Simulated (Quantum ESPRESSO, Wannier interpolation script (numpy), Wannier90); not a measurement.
# Strain and the Hall conductivities of Si2Ni, part 2 of 2

Aim: follow the Hall conductivities of Si2Ni as the cell is strained.

Quantum ESPRESSO and Wannier90; PBE, plane waves, spinors with spin–orbit coupling; Wannier interpolation.

So far. Step 7 (Self-consistent run, Quantum ESPRESSO): The run, held to time reversal, converged; its Fermi energy lies at 14.59 eV on this program's zero.

**8. Subspace and localisation**

Level of this step: PBE plane-wave DFT on spinors with spin-orbit coupling, PseudoDojo norm-conserving fully relativistic potentials; Wannier functions (Wannier90).

Wannier90 is run for this member, with up to 200 localisation steps.

w.win

```
num_wann = 34
num_bands = 70
exclude_bands = 1-8
dis_win_max = 47.0
dis_froz_max = 17.59
dis_num_iter = 200
dis_conv_tol = 1e-7
dis_mix_ratio = 0.8
num_iter = 200
conv_tol = 1e-6
conv_window = 4
num_print_cycles = 50
guiding_centres = true
spinors = true
spn_formatted = true
write_u_matrices = true
begin projections
f=0.250000,0.250000,0.250000:s;p
f=0.750000,0.750000,0.750000:s;p
f=0.000000,0.000000,0.000000:s;p;d
end projections
begin unit_cell_cart
ang
 0.00000000 2.64782125 2.64782125
 2.64782125 0.00000000 2.64782125
 2.64782125 2.64782125 0.00000000
end unit_cell_cart
begin atoms_frac
Si 0.25000000 0.25000000 0.25000000
Si 0.75000000 0.75000000 0.75000000
Ni 0.00000000 0.00000000 0.00000000
end atoms_frac
mp_grid = 5 5 5
begin kpoints
 0.0000000000 0.0000000000 0.0000000000
 0.0000000000 0.0000000000 0.2000000000
 0.0000000000 0.0000000000 0.4000000000
 ... (the rest of the uniform mesh)
end kpoints
```

Run with:

```console
> OMP_NUM_THREADS=1 mpirun -n 4 wannier90.x w > wannier90.out
```

Output:

```text
[excerpt: banners, tables of k-points and intermediate centres left out]
                                    SYSTEM
                                    ------
                              Lattice Vectors (Ang)
                    a_1     0.000000   2.647821   2.647821
                    a_2     2.647821   0.000000   2.647821
                    a_3     2.647821   2.647821   0.000000
                   Unit Cell Volume:      37.12752  (Ang^3)
                        Reciprocal-Space Vectors (Ang^-1)
                    b_1    -1.186482   1.186482   1.186482
[...]
 All done: wannier90 exiting
```

Hardware: 4 MPI ranks of Arm Neoverse V2, shared host.

Read from the output:

| Quantity | Value |
| --- | --- |
| gauge-invariant spread | 29.47 Å² |
| diagonal spread | 0.06421 Å² |
| off-diagonal spread | 20.49 Å² |
| total spread | 50.02 Å² |

Interpolated by postw90 (geninterp) along a path through the zone, the model misses the run's bands near the Fermi energy by 62 meV r.m.s. (178 meV at most).

**9. Sums over the zone**

The same sums are made on Wannier90's model.

berry.in

```
seed = w
model = wannier90
reduce_mesh = true
fermi_energy = 14.58730
temperature = 300
threads = 4
electrons = 18
meshes = 25 25 25  55 55 55  80 80 80
outer_window = -0.15 47.0
frozen_window = -0.15 17.59
broadening = 0.2
```

Run with:

```console
> python berry.py berry.in
```

Output:

```text
Wannier interpolation of Berry-phase quantities

 bands 70, functions 34, k-points 125 (5 5 5), neighbours 8
 states in the outer window: 64 to 68; frozen: 20 to 26
 subspace: Omega_I = 29.4664 A^2 [...]; least singular value of the projections 2.44e-01; [...]; share on the trial orbitals 0.8866
 total spread 50.0164 A^2
   n      centre (A)                     spread (A^2)
   1    1.3239    1.3239    1.3239     1.4500
   2    1.3239    1.3239    1.3239     1.4500
   3    1.3239    1.3239    1.3239     1.8848
   4    1.3239    1.3239    1.3239     1.8848
   5    1.3239    1.3239    1.3239     1.8848
   6    1.3239    1.3239    1.3239     1.8848
[...]
sums are averaged over 96 operations of the point group (48 with time reversal)
 Fermi level of the model for 18 electrons at 300 K: 14.5784 eV (-9 meV from the typed one)
 model ready after 5 s

 anomalous Hall conductivity at the Fermi level (S/cm)
   mesh            T = 0: yz          zx          xy    |  T: yz          zx          xy       seconds   points summed
   25   25   25          0.0         0.0         0.0  |         0.0         0.0         0.0       9.3     15625
   55   55   55          0.0         0.0         0.0  |         0.0         0.0         0.0       4.1      7000
   80   80   80          0.0         0.0         0.0  |         0.0         0.0         0.0      10.6     18125
 mesh 25 25 25: spin Hall z:xy x:yz y:zx      33.4      33.4      33.4; orbital     495.0     495.0     495.0; Nernst   0.000   0.000   0.000
 mesh 55 55 55: spin Hall z:xy x:yz y:zx     -51.1     -51.1     -51.1; orbital     481.2     481.2     481.2; Nernst   0.000   0.000   0.000
 mesh 80 80 80: spin Hall z:xy x:yz y:zx      21.3      21.3      21.3; orbital     497.4     497.4     497.4; Nernst   0.000   0.000   0.000
 largest part removed by the averaging on the shifted mesh 25 25 25 (noise of model and mesh): ahc 0, shc 23, ohc 128

 at the Fermi level, T = 300 K: states below 18.000, density of states 0.834 /eV a cell
[...]
plasma energies xx yy zz (eV):    5.231    5.231    5.231
[...]
spin Hall conductivity ((hbar/e) S/cm); rows current, columns field
   x         0.0        0.0        0.0
             0.0        0.0       21.3
             0.0      -21.3        0.0
   y         0.0        0.0      -21.3
             0.0        0.0        0.0
            21.3        0.0        0.0
   z         0.0       21.3        0.0
           -21.3        0.0        0.0
             0.0        0.0        0.0
 orbital (atom-centred) Hall conductivity ((hbar/e) S/cm); rows current, columns field
   x         0.0        0.0        0.0
             0.0        0.0      497.4
             0.0     -497.4        0.0
   y         0.0        0.0     -497.4
             0.0        0.0        0.0
           497.4        0.0        0.0
   z         0.0      497.4        0.0
          -497.4        0.0        0.0
             0.0        0.0        0.0
[...]
done after 29 s
```

The job ended after 29 s (4 threads; peak memory 0.54 GiB; 1.8 min of CPU time).

The model misses the run's bands near the Fermi energy by more than 50 meV r.m.s. or 400 meV, so its sums are not taken as properties.

This step gave:

```
least singular value of the projections            : 0.2436
miss along the path near the Fermi energy, r.m.s.  : 0.0625 eV
miss along the path near the Fermi energy, largest : 0.1778 eV
```

**10. Summary of results**

```json
{
  "comparison": "none obtained"
}
```

**Reading.** Fewer than two runs gave values that stand (unstrained: the model missed its limits, volume strain -0.060: the model missed its limits, volume strain -0.020: the model missed its limits, volume strain +0.040: the model missed its limits and volume strain +0.080: the model missed its limits), so the series gives no comparison.

[Logs and program files are shortened in this print: banners, set-up blocks, solver, clock and traceback lines can be left out without a mark of their own.]

[Logs are printed without paths, hosts, clocks, repeated set-up lines and the standing remarks that a program may print on its own settings, such as how far it seeks lower states.]

[Hosts, paths, dates, database ids (printed as entryN), source tags and the programs' standing remarks are cut or masked in the printed files.]

[Where a cell is said to come from a database of computed structures, the database is the Materials Project.]

[Lattice constants of own cells that a recipe calls measured were typed without a cited source.]

[This study's Quantum ESPRESSO runs used version 7.5.]
